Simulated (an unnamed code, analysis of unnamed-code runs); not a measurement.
# Preparing SiC (P6_3mc) as a host crystal

Before any defect goes in: SiC (P6_3mc) at rest, and how it screens a charge.

Method: plane-wave PAW DFT, LDA; relaxation of the host's cell and atoms, in the first sound run; inputs show where later runs differ, in the unnamed code.

This is a report of a sequence of runs, with most program output left out.

## 1. Starting point

It takes space group P6_3mc (No. 186, hexagonal). The conventional cell has a = 3.078 Å, b = 3.078 Å, c = 10.076 Å, α = 90.00°, β = 90.00°, γ = 120.00°. Si has 4 C at 1.88 to 1.89 Å nearest. Nearest to Si lie 4 C at 1.89 Å. Nearest to C lie 4 Si at 1.89 Å. Nearest to C lie 4 Si at 1.88 to 1.89 Å. Farther neighbours are not listed.

## 2. Host cell relaxation

Cell and atoms are relaxed together, until forces and stress fall under their thresholds.

Input file cell/input.yaml:

```yaml
crystal:
  lattice:
    - [3.0780679, 0.0, 0.0]
    - [-1.539034, 2.665685, 0.0]
    - [0.0, 0.0, 10.0759466]
  atoms:
    - { symbol: Si, position: [0.0, 0.0, 0.4998397] }
    - { symbol: Si, position: [0.33333333, 0.66666667, 0.2499116] }
    - { symbol: Si, position: [0.66666667, 0.33333333, 0.7499116] }
    - { symbol: Si, position: [0.0, 0.0, 0.9998397] }
    - { symbol: C, position: [0.0, 0.0, 0.1873034] }
    - { symbol: C, position: [0.0, 0.0, 0.6873034] }
    - { symbol: C, position: [0.33333333, 0.66666667, 0.4379453] }
    - { symbol: C, position: [0.66666667, 0.33333333, 0.9379453] }
basis:
  ecutwfc: 420
  xc_grid: 2
hamiltonian:
  xc: lda
kpoints:
  mp_grid: { grid: [10, 10, 3] }
scf:
  occupations: { method: fixed }
  max_iter: 100
relax:
  f_tol: 0.005
  max_steps: 60
  cell: {}
output:
  forces: true
  stress: true
checkpoint:
  write: "../cell.run"
  compress: false
  write_wavefunctions: false
  write_every: 100000
```

Run with:

```console
$ dft run input.yaml --threads 12 --pin off --max-ram 56524MiB --backend cuda --events-out ev --progress --plain --runs-dir out --max-vram 78GiB
```

Elapsed: 3.6 s, on 1 × NVIDIA GB200 with 12 threads of Arm Neoverse V2, shared host; peak memory 1.1 GiB.

The steps of the relaxation:

```csv
step,energy less that of the first step (eV),largest force component (eV/Å),pressure (GPa),volume (Å³)
1,0.0000,0.0078,-4.25,82.67
2,-0.0186,0.0041,-1.97,81.83
3,-0.0247,0.0010,0.05,81.11
4,-0.0246,0.0008,0.00,81.13
5,-0.0210,0.0008,-0.07,81.13
6,-0.0210,0.0006,0.00,81.11
7*,-0.0210,0.0006,0.00,81.11
```

Relaxation steps marked * repeat the geometry before them on a plane-wave basis chosen anew for their cell, so energy and pressure can jump there. The log counts 2 steps on a newly chosen plane-wave basis, not all of them marked here; energy and pressure can jump at such steps.

```csv
"conventional cell, symmetrised",before,after,change
a (Å),3.078,3.058,-0.6 %
b (Å),3.078,3.058,-0.6 %
c (Å),10.076,10.012,-0.6 %
volume (Å³/atom),10.33,10.14,-1.9 %
```

Numbers from this step:

```yaml
pressure: -0.001281 GPa
```

The relaxation ends with a largest force component of 5.6e-4 eV/Å and a pressure of 0.00 GPa.

## 3. Dielectric tensors of the host

The response to a uniform electric field gives the electronic dielectric tensor.

This step: plane-wave PAW DFPT, PBEsol; dielectric tensors, Born charges and zone-centre modes of the host (unnamed code).

Input file eps/input.yaml:

```yaml
crystal:
  lattice:
    - [3.0584283898, 2.87e-08, 0.0]
    - [-1.5292142197, 2.6486766669, 0.0]
    - [0.0, 0.0, 10.0120881687]
  atoms:
    - { symbol: Si, position: [0.0, 0.0, 0.4998474422] }
    - { symbol: Si, position: [0.3333333333, 0.6666666667, 0.2499062242] }
    - { symbol: Si, position: [0.6666666667, 0.3333333333, 0.7499062242] }
    - { symbol: Si, position: [0.0, 0.0, 0.9998474422] }
    - { symbol: C, position: [0.0, 0.0, 0.1873024969] }
    - { symbol: C, position: [0.0, 0.0, 0.6873024969] }
    - { symbol: C, position: [0.3333333333, 0.6666666667, 0.4379438368] }
    - { symbol: C, position: [0.6666666667, 0.3333333333, 0.9379438368] }
basis:
  ecutwfc: 420
hamiltonian:
  xc: pbesol
kpoints:
  mp_grid: { grid: [9, 9, 3] }
scf:
  occupations: { method: fixed }
  max_iter: 100
phonons:
  method: dfpt
  dielectric: true
  rigid_motions: translations
```

Wall time 15 s (1 × NVIDIA GB200 with 12 threads); peak memory 2 GiB.

Electronic dielectric tensor:

```
7.04 0.00 0.00
0.00 7.04 0.00
0.00 0.00 7.36
```

Static dielectric tensor:

```
10.31  0.00  0.00
 0.00 10.31  0.00
 0.00  0.00 11.01
```

The principal values of the electronic dielectric tensor are 7.04, 7.04 and 7.36. The principal values of the static dielectric tensor are 10.31, 10.31 and 11.01.

## 4. Primitive cell on a dense mesh

A dense mesh gives the host's converged energy, against which the supercell's sampling is tested.

This step: plane-wave PAW DFT, LDA; single point of the host's primitive cell on a dense mesh (unnamed code).

dense/input.yaml, as its differences from eps/input.yaml of step 3:

```diff
@@ -16,12 +16,9 @@
   ecutwfc: 420
+  xc_grid: 2
 hamiltonian:
-  xc: pbesol
+  xc: lda
 kpoints:
-  mp_grid: { grid: [9, 9, 3] }
+  mp_grid: { grid: [10, 10, 3] }
 scf:
-  occupations: { method: fixed }
-  max_iter: 100
-phonons:
-  method: dfpt
-  dielectric: true
-  rigid_motions: translations
+  occupations: { method: fermi_dirac, width: 0.01 }
+  max_iter: 80
```

The job ended after 1.2 s (1 × NVIDIA GB200 with 12 threads; peak memory 0.98 GiB; 1.5 s of CPU time).

## 5. Self-consistent run

This step: plane-wave PAW DFT, LDA; single point of the defect-free supercell, a test of its k-points (unnamed code).

System of this step: SiC (P6_3mc). The cell holds 256 atoms: 128 Si and 128 C. Cell: a = 12.234 Å, b = 12.234 Å, c = 20.024 Å, α = 90.0°, β = 90.0°, γ = 120.0°.

Input file pristine.sampling/input.yaml:

```yaml
crystal:
  lattice:
    - [12.2337135593, 1.147e-07, 0.0]
    - [-6.116856879, 10.5947066676, 0.0]
    - [0.0, 0.0, 20.0241763374]
  atoms:
    - { symbol: Si, position: [0.0, 0.0, 0.2499237211] }
    - { symbol: Si, position: [0.0833333333, 0.1666666667, 0.1249531121] }
    - { symbol: Si, position: [0.1666666667, 0.0833333333, 0.3749531121] }
    - { symbol: Si, position: [0.0, 0.0, 0.4999237211] }
    - { symbol: C, position: [0.0, 0.0, 0.0936512484] }
    - { symbol: C, position: [0.0, 0.0, 0.3436512484] }
    - { symbol: C, position: [0.0833333333, 0.1666666667, 0.2189719184] }
    - { symbol: C, position: [0.1666666667, 0.0833333333, 0.4689719184] }
    - { symbol: Si, position: [0.0, 0.0, 0.7499237211] }
    - { symbol: Si, position: [0.0833333333, 0.1666666667, 0.6249531121] }
    - { symbol: Si, position: [0.1666666667, 0.0833333333, 0.8749531121] }
    - { symbol: Si, position: [0.0, 0.0, 0.9999237211] }
    - { symbol: C, position: [0.0, 0.0, 0.5936512485] }
    - { symbol: C, position: [0.0, 0.0, 0.8436512485] }
    - { symbol: C, position: [0.0833333333, 0.1666666667, 0.7189719184] }
    - { symbol: C, position: [0.1666666667, 0.0833333333, 0.9689719184] }
    - { symbol: Si, position: [0.0, 0.25, 0.2499237211] }
    - { symbol: Si, position: [0.0833333333, 0.4166666667, 0.1249531121] }
    - { symbol: Si, position: [0.1666666667, 0.3333333333, 0.3749531121] }
    - { symbol: Si, position: [0.0, 0.25, 0.4999237211] }
    - { symbol: C, position: [0.0, 0.25, 0.0936512484] }
    - { symbol: C, position: [0.0, 0.25, 0.3436512484] }
    - { symbol: C, position: [0.0833333333, 0.4166666667, 0.2189719184] }
    - { symbol: C, position: [0.1666666667, 0.3333333333, 0.4689719184] }
    - { symbol: Si, position: [0.0, 0.25, 0.7499237211] }
    - { symbol: Si, position: [0.0833333333, 0.4166666667, 0.6249531121] }
    - { symbol: Si, position: [0.1666666667, 0.3333333333, 0.8749531121] }
    - { symbol: Si, position: [0.0, 0.25, 0.9999237211] }
    - { symbol: C, position: [0.0, 0.25, 0.5936512485] }
    - { symbol: C, position: [0.0, 0.25, 0.8436512485] }
[... 220 atom lines left out ...]
    - { symbol: Si, position: [0.9166666667, 0.8333333333, 0.8749531121] }
    - { symbol: Si, position: [0.75, 0.75, 0.9999237211] }
    - { symbol: C, position: [0.75, 0.75, 0.5936512485] }
    - { symbol: C, position: [0.75, 0.75, 0.8436512485] }
    - { symbol: C, position: [0.8333333333, 0.9166666667, 0.7189719184] }
    - { symbol: C, position: [0.9166666667, 0.8333333333, 0.9689719184] }
basis:
  ecutwfc: 420
  xc_grid: 2
hamiltonian:
  xc: lda
kpoints:
  mp_grid: { grid: [1, 1, 1] }
scf:
  occupations: { method: fermi_dirac, width: 0.01 }
  max_iter: 80
```

Run time: 2.3 s. Hardware: 1 × NVIDIA GB200 with 12 threads; peak memory 1.4 GiB; 4.3 s of CPU time.

Numbers from this step:

```yaml
energy_over_dense_mesh: 0.03296 eV/atom
```

## 6. Defect free supercell relaxed from its symmetric sites

This cell, the one that will hold the defects, is built from the relaxed host. Its coarser k-points can move the atoms a little, so it is relaxed from the symmetric sites, as the reference for the test of stability.

This step: plane-wave PAW DFT, LDA; relaxation of the defect-free supercell from its symmetric sites (unnamed code).

pristine.symmetric/input.yaml, as its differences from pristine.sampling/input.yaml of step 5:

```diff
@@ -53 +53,12 @@
   max_iter: 80
+output:
+  forces: true
+relax:
+  f_tol: 0.01
+  max_steps: 60
+  escape_saddle: false
+checkpoint:
+  write: "../pristine.symmetric.run"
+  compress: false
+  write_wavefunctions: false
+  write_every: 100000
```

Run time: 5.4 s. Hardware: 1 × NVIDIA GB200 with 12 threads; peak memory 1.5 GiB; 12 s of CPU time.

Hardly anything moved in the relaxation; the energy changed by under 0.2 meV an atom.

## 7. Defect free supercell relaxed from displaced atoms

This step: plane-wave PAW DFT, LDA; relaxation of the defect-free supercell from random displacements, a test of the host's stability (unnamed code).

pristine.rattled/input.yaml, as its differences from pristine.symmetric/input.yaml of step 6:

```diff
@@ -57,6 +57,6 @@
   f_tol: 0.01
-  max_steps: 60
-  escape_saddle: false
+  max_steps: 120
+  random_displacement: { amplitude: 0.08, seed: 1647 }
 checkpoint:
-  write: "../pristine.symmetric.run"
+  write: "../pristine.rattled.run"
   compress: false
```

The job ended after 9 s (1 × NVIDIA GB200 with 12 threads; peak memory 1.5 GiB).

Step by step:

```csv
step,energy less that of the first step (eV),largest force component (eV/Å)
1,0.0000,4.2419
2,-15.8690,2.2554
3,-21.3911,0.0402
4,-21.3911,0.0404
5,-21.3928,0.0013
6,-21.3928,0.0013
```

The relaxation ends 84 meV an atom lower than the displaced start, with a largest force component of 0.0013 eV/Å.

## 8. Summary of results

* primitive cell vectors, lengths: 3.058, 3.058, 10.012 Å
* electronic dielectric constant: principal values (7.04, 7.04, 7.36)
* static dielectric constant: principal values (10.31, 10.31, 11.01)
* gap on the k-mesh of the response run (PBEsol): 2.24 eV
* supercell relaxed in its symmetry less the displaced and relaxed one: 0.000 eV
* energy an atom at the zone centre alone less that on the dense mesh: 0.033 eV

**Reading.** Step 7: The energy fell by 21.393 eV from the randomly displaced start; the atoms end within 0.005 Å of the sites as typed, once the mean shift is taken out. The displaced cell ends within 0.01 eV of the symmetric one relaxed in its symmetry, so no lower structure shows in this supercell. The k-mesh can miss the band edges, so this gap is an upper bound at this level. All at zero temperature.

[Logs are printed without paths, hosts, clocks, repeated set-up lines and the standing remarks that a program may print on its own settings, such as how far it seeks lower states.]

[Hosts, paths, dates, database ids (printed as entryN), source tags and the programs' standing remarks are cut or masked in the printed files.]

[Runs of the host that timed out are not shown.]

[For some hosts the program warned that the k-mesh of the response run may be too coarse for force constants and the static dielectric constant; such warnings are not always shown.]
